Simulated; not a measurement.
# Angle-resolved view of monolayer YI3

Aim: the bands that angle-resolved photoemission would see on monolayer YI3, and the vacuum level.

Program: an electronic-structure code. Level of theory: DFT, PBEsol, plane-wave PAW, default files, scalar-relativistic, in the first sound run; inputs show where later runs differ. Results are calculated unless marked as measured.

## Step 1: Set-up

The structure is trigonal, space group R-3 (No. 148). Conventional cell: a = 7.486 Å, b = 7.486 Å, c = 20.880 Å, α = 90.00°, β = 90.00°, γ = 120.00°. Nearest to I lie 2 Y at 3.01 Å. Nearest to Y lie 6 I at 3.01 Å. Farther neighbours and most contacts between anions are not listed.

Structure file:

```cif
data_structure
_symmetry_space_group_name_H-M 'P 1'
_symmetry_Int_Tables_number 1
_cell_length_a 8.1929
_cell_length_b 8.1929
_cell_length_c 8.1929
_cell_angle_alpha 54.372
_cell_angle_beta 54.372
_cell_angle_gamma 54.372
_cell_volume 337.82
loop_
_atom_site_label
_atom_site_type_symbol
_atom_site_fract_x
_atom_site_fract_y
_atom_site_fract_z
_atom_site_occupancy
I1 I 0.07123 0.41754 0.76059 1
I2 I 0.76059 0.07123 0.41754 1
I3 I 0.41754 0.76059 0.07123 1
I4 I 0.92877 0.58246 0.23941 1
I5 I 0.23941 0.92877 0.58246 1
I6 I 0.58246 0.23941 0.92877 1
Y7 Y 0.16627 0.16627 0.16627 1
Y8 Y 0.83373 0.83373 0.83373 1
```

## Step 2: The crystal that the slab is cut from

The crystal itself, as given and without relaxation, is the reference for what the surface changes.

input.yaml reads:

```yaml
crystal:
  lattice:
    - [3.7432, 2.1611375276, 6.96]
    - [-3.7432, 2.1611375276, 6.96]
    - [0.0, -4.3222750553, 6.96]
  atoms:
    - { symbol: I, position: [0.07123, 0.41754, 0.76059] }
    - { symbol: I, position: [0.76059, 0.07123, 0.41754] }
    - { symbol: I, position: [0.41754, 0.76059, 0.07123] }
    - { symbol: I, position: [0.92877, 0.58246, 0.23941] }
    - { symbol: I, position: [0.23941, 0.92877, 0.58246] }
    - { symbol: I, position: [0.58246, 0.23941, 0.92877] }
    - { symbol: "Y", position: [0.16627, 0.16627, 0.16627] }
    - { symbol: "Y", position: [0.83373, 0.83373, 0.83373] }
kpoints:
  mp_grid: { grid: [4, 4, 4] }
scf:
  occupations: { method: fermi_dirac, width: 0.02 }
  n_extra_bands: 4
hamiltonian:
  xc: pbesol
  pseudopotentials: { kind: paw }
output:
  forces: true
  stress: true
```

On the command line:

```console
> dft run input.yaml --threads 4 --pin off --max-ram 14336MiB --backend cpu --events-out ev --progress --plain --runs-dir out
```

Numbers of over 12 decimals in the logs are rounded to 6 here.

The program printed:

```text
scf.n_extra_bands = 4 over 62 filled bands (N_el = 124.0): the run solves 66 bands
Engine: dft, aarch64-unknown-linux-gnu
Pseudopotentials: kind: paw
Pseudopotential: I, paw, valence charge 17, recommended cutoff 420 eV (normal), I.paw
Pseudopotential: Y, paw, valence charge 11, recommended cutoff 420 eV (normal), Y.paw
Functional definition: PBEsol
  exchange = pbesol_x
  correlation = pbesol_c
Crystal: 8 atoms, lattice volume = 337.820 Å³
Basis set: ecut = 420 eV, 6599 PW (Γ), exchange–correlation on 120×120×120 points (8 copies of the dense FFT grid, shifted against one another)
Bands: 66, of which v1, the nominal top of the filled ones, is band 62 counted from 1 (61 counted from 0)
Symmetry: 6 space group operations
Space group: R-3 (ITA 148), of the structure as read, at distance tolerance 7.0e-5 Å
k-points: 14 of 64
Non-local potential: I, projectors of the file, l = 0: 2, l = 1: 2, l = 2: 2, l = 3: 2
Non-local potential: Y, projectors of the file, l = 0: 3, l = 1: 2, l = 2: 2, l = 3: 1
PAW form: soft (Blöchl's): semilocal exchange-correlation on the pseudo side does not see the compensation charge
PAW frozen core: I, regenerated for the run's functional, and the local potential with it (the file was generated under x = pbe(κ = 0.804, μ = 0.219515), c = pbe(β = 0.066725))
PAW frozen core: Y, regenerated for the run's functional, and the local potential with it (the file was generated under x = pbe(κ = 0.804, μ = 0.219515), c = pbe(β = 0.066725))
PAW one-centre angular grid: I, 590 points (default); XC on 64 Gauss nodes
PAW one-centre angular grid: Y, 590 points (default); XC on 64 Gauss nodes
Initial density: superposition of atomic densities (neutral atoms: chi_scale 0, normalization atom), corrected by the library's trained network
Initial wavefunctions: pseudopotential atomic-orbital guess
Functional: x = pbesol(κ = 0.804, μ = 0.123457), c = pbesol(β = 0.046)
SCF iter   1: F=—  HF=-52195.194153 eV  |F-HF|=—  |Δ(HF+E_count)|=         —  Δρ=1.82e-3  dr2=1.50e-2  ethr=1.77e-3  ⟨swp⟩=6.7  Hψ=3920  notcnv=0
preconditioner: auto → Resta (q_TF=auto, 2.309 Å⁻¹)  ε∞=4.9  [insulator: Δε(μ)=2.660 eV  Ē_g=7.045 eV  σ=0.020 eV  W_gap=1.00  n_scr=64 (ndim 8)  ℏωp=14.0 eV  f_vac=0.127  D(μ)=0.00/eV (n_scr^D=0)  ε∞_Penn≈4.9]
SCF iter   2: F=—  HF=-52195.189984 eV  |F-HF|=—  |Δ(HF+E_count)|=   4.17e-3  Δρ=1.11e-3  dr2=3.94e-3  ethr=1.21e-5  ⟨swp⟩=2.6  Hψ=1395  notcnv=0
SCF iter   3: F=—  HF=-52195.190517 eV  |F-HF|=—  |Δ(HF+E_count)|=   5.34e-4  Δρ=2.78e-4  dr2=2.58e-4  ethr=3.18e-6  ⟨swp⟩=2.0  Hψ=1815  notcnv=0
SCF iter   4: F=—  HF=-52195.190435 eV  |F-HF|=—  |Δ(HF+E_count)|=   8.24e-5  Δρ=1.05e-4  dr2=6.08e-5  ethr=2.08e-7  ⟨swp⟩=2.0  Hψ=1792  notcnv=0
SCF iter   5: F=—  HF=-52195.190489 eV  |F-HF|=—  |Δ(HF+E_count)|=   5.39e-5  Δρ=5.11e-5  dr2=1.19e-5  ethr=4.91e-8  ⟨swp⟩=2.0  Hψ=1260  notcnv=0
SCF iter   6: F=—  HF=-52195.190499 eV  |F-HF|=—  |Δ(HF+E_count)|=   1.03e-5  Δρ=1.17e-5  dr2=7.50e-7  ethr=9.62e-9  ⟨swp⟩=2.0  Hψ=1260  notcnv=0
SCF iter   7: F=-52195.190500 eV  HF=-52195.190500 eV  |F-HF|=2.98e-8  |Δ(HF+E_count)|=   1.02e-6  Δρ=3.05e-6  dr2=3.25e-8  ethr=8.06e-11  ⟨swp⟩=3.0  Hψ=3528  notcnv=0
SCF 1 converged in 7 iterations: F = -52195.190500 eV  dr2 = 3.25e-8
  greatest PAW one-centre occupation: 0.999 electrons in one spin orbital (limit 2), on the I atom at site 4 (counted from 0), in its partial waves of l = 2
SCF converged after 7 iterations
Free energy (F): -52195.190500 eV
Harris-Foulkes:  -52195.190500 eV  (|F-HF|=2.98e-8)
Internal energy: -52195.190500 eV  (E = F + TS)
E sigma→0 (E₀):  -52195.190500 eV
Fermi energy:    5.737189 eV
--- Per-component energies (eV) ---
  E_band       = -2684.638533
  E_kinetic    = 1742.085395
  E_local      = -14428.166715  (includes V_loc(G=0)·N_el)
  E_nonlocal   = -429.218376
  E_hartree    = 7105.114020
  E_xc         = -1105.356475
  E_vxc        = -1165.410069  (∫ρ·V_xc dr)
  E_paw        = -33967.860666  (= ΣΔE_a)
  E_vpaw       = -2614.174462  (= ΣTr[D̂ρ^β])
  E_aug_tail   = 0.000126  (compensation charges beyond the density's cutoff)
  E_ewald      = -11114.558206
  E_core_change = 2.770398  (= ΣΔE_core)
  E_smearing   = -0.000000  (= −TS)
  E_closure    = 0.000000  (closes the sum)
  Σ components = -52195.190500   (vs F -52195.190500, Δ=0.00e0)
--- Forces (eV/Å), atoms counted from 1 ---
  atom   1  I     -0.01887108    -0.04604186     0.04482597
  atom   2  I      0.04930896     0.00667809     0.04482597
  atom   3  I     -0.03043788     0.03936377     0.04482597
  atom   4  I      0.01887108     0.04604186    -0.04482597
  atom   5  I     -0.04930896    -0.00667809    -0.04482597
  atom   6  I      0.03043788    -0.03936377    -0.04482597
  atom   7  Y      0.00000000     0.00000000    -0.00315730
  atom   8  Y     -0.00000000    -0.00000000     0.00315730
  max |Σ_I F_I| component: 6.94e-18 eV/Å
--- Stress (GPa, compression-positive) ---
       -0.285788      -0.000000      -0.000000
        0.000000      -0.285788      -0.000000
       -0.000000      -0.000000      -0.167026
  P = ⅓ Tr σ = -0.2462 GPa (-2.462 kbar)
```

It took 4.1 s on 4 threads of Arm Neoverse V2, shared host; peak memory 0.99 GiB.

The column dr2 measures how far the density is from self-consistency, as an energy; F and HF (Harris–Foulkes) agree once it is small.

This step gave:

```
free energy         : -52195.1905 eV
Fermi energy        : 5.737 eV
gap by band count   : 2.697 eV
symmetry operations : 6
pressure            : -0.2462 GPa
```

The run ends at a pressure of -0.25 GPa, with forces up to 0.067 eV/Å.

## Step 3: Relaxing the atoms

System of this step: YI3. The cell holds 8 atoms: 6 I and 2 Y. Cell: a = 7.486 Å, b = 7.486 Å, c = 18.489 Å, α = 90.0°, β = 90.0°, γ = 120.0°. It derives from YI3. How the cell was made: sheets cut from a layered crystal; 1 sheet. Regions: L1, 3 atoms (3 I); L2, 2 atoms (2 Y); L3, 3 atoms (3 I). Vacuum lies along c.

Levels and vacuum steps follow bond lengths, so the atoms are relaxed first. A dispersion term is on.

input.yaml reads:

```yaml
crystal:
  lattice:
    - [7.4864, 0.0, 0.0]
    - [-3.7432, 6.483412583, 0.0]
    - [0.0, 0.0, 18.4889088]
  atoms:
    - { symbol: I, position: [0.989196667, 0.321443333, 0.594351398] }
    - { symbol: I, position: [0.332246667, 0.010803333, 0.594351398] }
    - { symbol: I, position: [0.678556667, 0.667753333, 0.594351398] }
    - { symbol: "Y", position: [0.666666667, 0.333333333, 0.500447966] }
    - { symbol: "Y", position: [0.0, 0.0, 0.499552034] }
    - { symbol: I, position: [0.67747, 0.01189, 0.405648602] }
    - { symbol: I, position: [0.33442, 0.32253, 0.405648602] }
    - { symbol: I, position: [0.98811, 0.66558, 0.405648602] }
kpoints:
  mp_grid: { grid: [3, 3, 1] }
scf:
  occupations: { method: fermi_dirac, width: 0.02 }
  n_extra_bands: 8
hamiltonian:
  xc: pbesol
  pseudopotentials: { kind: paw }
  dispersion: d3bj
output:
  forces: true
  write_potential: true
  volumetric_format: []
relax:
  f_tol: 0.03
  max_steps: 45
  cell: { fix: [c, alpha, beta] }
```

The program printed:

```text
[...]
Crystal: 8 atoms, lattice volume = 897.404 Å³
Basis set: ecut = 420 eV, 17569 PW (Γ), exchange–correlation on 108×108×250 points (8 copies of the dense FFT grid, shifted against one another)
Bands: 70, of which v1, the nominal top of the filled ones, is band 62 counted from 1 (61 counted from 0)
Symmetry: 6 space group operations
[...]
k-points: 3 of 9
[...]
SCF iter   1: F=—  HF=-52196.598469 eV  |F-HF|=—  |Δ(HF+E_count)|=         —  Δρ=1.10e-3  dr2=1.45e-2  ethr=1.77e-3  ⟨swp⟩=10.0  Hψ=954  notcnv=0
[...]
SCF iter   7: F=-52196.599681 eV  HF=-52196.599681 eV  |F-HF|=3.34e-8  |Δ(HF+E_count)|=   4.30e-7  Δρ=1.37e-6  dr2=2.39e-8  ethr=8.06e-11  ⟨swp⟩=10.0  Hψ=1394  notcnv=0
SCF 1 converged in 7 iterations: F = -52196.599681 eV  dr2 = 2.39e-8
[...]
relax step   1: F+E_penalty+E_count = -52196.59968087 eV  Δ(F+E_penalty+E_count) = +0.000e0 eV  max|allowed force component| = 8.928e-2 eV/Å  Δτ_max = 0.0000 Å  P = -0.310 GPa  Ω = 897.404 Å³  fix = [c, alpha, beta]  reactions: c -0.172 GPa  (7 SCF iters, dr2 threshold 1.00e-7 eV, accepted)
Crystal: 8 atoms, lattice volume = 875.053 Å³
Basis set: ecut = 420 eV, 17113 PW (Γ), exchange–correlation on 108×108×250 points (8 copies of the dense FFT grid, shifted against one another)
[...]
iter 1 solved again at ethr=1.25e-5 eV; its pass at ethr=3.10e-3 eV (dr2=1.55e-2 eV) is discarded
[...]
SCF iter   5: F=-52196.634938 eV  HF=-52196.634938 eV  |F-HF|=4.45e-7  |Δ(HF+E_count)|=   2.66e-6  Δρ=6.63e-6  dr2=3.68e-7  ethr=4.02e-10  ⟨swp⟩=11.0  Hψ=1615  notcnv=0
SCF 2 converged in 5 iterations: F = -52196.634938 eV  dr2 = 3.68e-7
[...]
relax step   2: F+E_penalty+E_count = -52196.63493802 eV  Δ(F+E_penalty+E_count) = -3.526e-2 eV  max|allowed force component| = 2.722e-2 eV/Å  Δτ_max = 0.0244 Å  P = -0.055 GPa  Ω = 875.053 Å³  energy of the carried Pulay correction = +8.308e-4 eV  fix = [c, alpha, beta]  reactions: c +0.047 GPa  (5 SCF iters, dr2 threshold 4.98e-7 eV, accepted)
Crystal: 8 atoms, lattice volume = 847.332 Å³
Basis set: ecut = 420 eV, 16561 PW (Γ), exchange–correlation on 108×108×250 points (8 copies of the dense FFT grid, shifted against one another)
[...]
SCF iter   7: F=-52196.646829 eV  HF=-52196.646829 eV  |F-HF|=3.44e-9  |Δ(HF+E_count)|=   1.03e-7  Δρ=5.93e-7  dr2=2.95e-9  ethr=2.25e-11  ⟨swp⟩=9.0  Hψ=1250  notcnv=0
SCF 3 converged in 7 iterations: F = -52196.646829 eV  dr2 = 2.95e-9
relax step   3: F+E_penalty+E_count = -52196.64682877 eV  Δ(F+E_penalty+E_count) = -1.189e-2 eV  max|allowed force component| = 8.018e-3 eV/Å  Δτ_max = 0.0463 Å  P = +0.015 GPa  Ω = 847.332 Å³  energy of the carried Pulay correction = +1.912e-3 eV  fix = [c, alpha, beta]  reactions: c -0.022 GPa  (7 SCF iters, dr2 threshold 2.79e-8 eV, accepted)
[...]
relax step   4: F+E_penalty+E_count = -52196.64676718 eV  Δ(F+E_penalty+E_count) = +6.159e-5 eV  max|allowed force component| = 1.216e-2 eV/Å  Δτ_max = 0.0148 Å  P = -0.004 GPa  Ω = 852.811 Å³  energy of the carried Pulay correction = +1.693e-3 eV  fix = [c, alpha, beta]  reactions: c +0.011 GPa  (8 SCF iters, accepted)
Basis set: ecut = 420 eV, 16681 PW (Γ), exchange–correlation on 100×100×250 points (8 copies of the dense FFT grid, shifted against one another)
[...]
SCF iter   1: F=—  HF=-52196.645240 eV  |F-HF|=—  |Δ(HF+E_count)|=         —  Δρ=2.18e-5  dr2=6.62e-7  ethr=8.64e-7  ⟨swp⟩=4.0  Hψ=1519  notcnv=0
eigensolver tolerance schedule: the retry pair's looser diagonalisation over-reported the residual by 1617.44 of it (diagonalisation noise at 0.82 of the residual, at the tolerance the schedule requests for it); recorded, not acted on — ethr = c·dr2/N_el stays at c = 1.0e-1
[...]
SCF iter   2: F=—  HF=-52196.645024 eV  |F-HF|=—  |Δ(HF+E_count)|=   2.16e-4  Δρ=1.04e-5  dr2=1.63e-7  ethr=5.34e-10  ⟨swp⟩=3.3  Hψ=473  notcnv=0
[...]
SCF iter   6: F=-52196.645024 eV  HF=-52196.645024 eV  |F-HF|=2.18e-11  |Δ(HF+E_count)|=  2.18e-11  Δρ=3.94e-8  dr2=9.01e-12  ethr=1.00e-12  ⟨swp⟩=8.7  Hψ=1067  notcnv=0
SCF 5 converged in 6 iterations: F = -52196.645024 eV  dr2 = 9.01e-12
[...]
relax step   5: F+E_penalty+E_count = -52196.64502385 eV  Δ(F+E_penalty+E_count) = +1.743e-3 eV  max|allowed force component| = 1.214e-2 eV/Å  Δτ_max = 0.0000 Å  P = -0.004 GPa  Ω = 852.811 Å³  fix = [c, alpha, beta]  reactions: c +0.011 GPa  stress off target by 1.11e-2 GPa on what of the cell is left free  SCF on the basis re-selected at this cell (its energy is not comparable with the rows above)  (6 SCF iters)
basis re-selected at this cell: Δ(F+E_penalty+E_count) = +1.743e-3 eV, ΔP = +0.000 GPa vs the last step (what re-selecting the basis moved, of the pressure what is left beyond the Pulay correction that the steps carried, after the strain that the cell walked since its last selection, with what the two solves' SCF thresholds leave and, on support functions, any second-order correction that the steps lacked; it is no measure of the basis error at this ecutwfc). The dense FFT grid was sized anew with the basis: this SCF ran on 50×50×125 points, the steps before it on 54×54×125, so part of this shift can come from that change (see relax.cell in the input reference). [rest of the remark cut]
SCF converged after 6 iterations
Free energy (F): -52196.645024 eV
[...]
Internal energy: -52196.645024 eV  (E = F + TS)
E sigma→0 (E₀):  -52196.645024 eV
Fermi energy:    -0.715152 eV
[...]
--- Forces (eV/Å), atoms counted from 1 ---
  atom   1  I     -0.00446018    -0.01144822     0.00839211
  atom   2  I     -0.00768435     0.00958674     0.00839211
  atom   3  I      0.01214454     0.00186148     0.00839211
  atom   4  Y      0.00000000    -0.00000000    -0.00368213
  atom   5  Y     -0.00000000     0.00000000     0.00368213
  atom   6  I      0.00446018     0.01144822    -0.00839211
  atom   7  I      0.00768435    -0.00958674    -0.00839211
  atom   8  I     -0.01214454    -0.00186148    -0.00839211
  max |Σ_I F_I| component: 3.47e-18 eV/Å
--- Stress (GPa, compression-positive) ---
       -0.011144      -0.000000      -0.000000
        0.000000      -0.011144      -0.000000
       -0.000000      -0.000000       0.011046
  P = ⅓ Tr σ = -0.0037 GPa (-0.037 kbar)
--- Band table (eV) ---
  k-point 0: bands = [... 58 lower, -2.4136, -2.4136, -2.0773, -2.0773, 1.1652, 1.1868, 1.1868, 1.4848, ... 4 higher]
  k-point 1: bands = [... 58 lower, -2.7849, -2.5104, -2.5085, -2.2801, 0.7345, 0.9628, 1.1034, 1.7064, ... 4 higher]
  k-point 2: bands = [... 58 lower, -2.6376, -2.6376, -2.4200, -2.4200, 0.6618, 0.6618, 0.7437, 1.9223, ... 4 higher]
--- Relaxed structure (4 steps of the walk, 4 accepted, 1 SCFs on fresh bases) ---
  F+E_penalty+E_count = -52196.64502385 eV   max|allowed force component| = 1.214e-2 eV/Å   (the final SCF, on the basis selected at the relaxed cell)
  cell:  # Å, volume = 852.8112 Å³
    - [7.298027, -1.5241334125623363e-18, 0]
    - [-3.649014, 6.320277, 0]
    - [0, 0, 18.4889088]
  atoms:
    - { symbol: I, position: [0.997776, 0.331132, 0.594391] }
    - { symbol: I, position: [0.333356, 0.0022237, 0.594391] }
    - { symbol: I, position: [0.668868, 0.666644, 0.594391] }
    - { symbol: Y, position: [0.666667, 0.333333, 0.500034] }
    - { symbol: Y, position: [1.2143042267303367e-17, 2.1439244763165767e-17, 0.499966] }
    - { symbol: I, position: [0.668890, 0.00220097, 0.405609] }
    - { symbol: I, position: [0.333311, 0.331110, 0.405609] }
    - { symbol: I, position: [0.997799, 0.666689, 0.405609] }
```

Elapsed: 13 s, on 4 threads; peak memory 1.3 GiB.

Relaxation path:

```
step  energy less that of the first step (eV)  largest force component (eV/Å)  pressure (GPa)  volume (Å³)
   1                                   0.0000                          0.0893           -0.31       897.40
   2                                  -0.0353                          0.0272           -0.05       875.05
   3                                  -0.0471                          0.0080            0.02       847.33
   4                                  -0.0471                          0.0122            0.00       852.81
  5*                                  -0.0453                          0.0121            0.00       852.81
```

Relaxation steps marked * repeat the geometry before them on a plane-wave basis chosen anew for their cell, so energy and pressure can jump there.

Forces are held to the 6 operations that the run works with; a distortion that breaks them can't arise in this run.

```
cell as run  before  after  change
      a (Å)   7.486  7.298  -2.5 %
      b (Å)   7.486  7.298  -2.5 %
```

The atoms that moved most (Å, along periodic axes as changes of fractional coordinates times the final cell, across vacuum about the mean position):

| atom | dx | dy | dz | length |
| --- | --- | --- | --- | --- |
| I8 | 0.067 | 0.007 | -0.001 | 0.067 |
| I3 | -0.067 | -0.007 | 0.001 | 0.067 |
| I6 | -0.027 | -0.061 | -0.001 | 0.067 |
| I1 | 0.027 | 0.061 | 0.001 | 0.067 |
| I2 | 0.039 | -0.054 | 0.001 | 0.067 |
| I7 | -0.039 | 0.054 | -0.001 | 0.067 |
| Y4 | 0.000 | 0.000 | -0.008 | 0.008 |
| Y5 | 0.000 | 0.000 | 0.008 | 0.008 |

This step gave:

- free energy: -52196.6450 eV
- Fermi energy: -0.7152 eV
- pressure: -0.003747 GPa
- gap on the k-mesh: 2.739 eV
- ionisation potential, upper face: 6.331 eV
- upper vacuum level less the lowest empty level (Kohn–Sham affinity): 3.592 eV
- ionisation potential, lower face: 6.331 eV

The relaxation ends with a largest force component of 0.012 eV/Å.

(Continued in part 2 of 3.)

[Logs are printed without paths, hosts, clocks, repeated set-up lines and the standing remarks that a program may print on its own settings, such as how far it seeks lower states.]

[Hosts, paths, dates, database ids (printed as entryN), source tags and the programs' standing remarks are cut or masked in the printed files.]

[Maps of the electrostatic potential energy from the program leave out the sawtooth potential of an applied field or a dipole correction, so their vacuum need not be flat; work functions include it.]
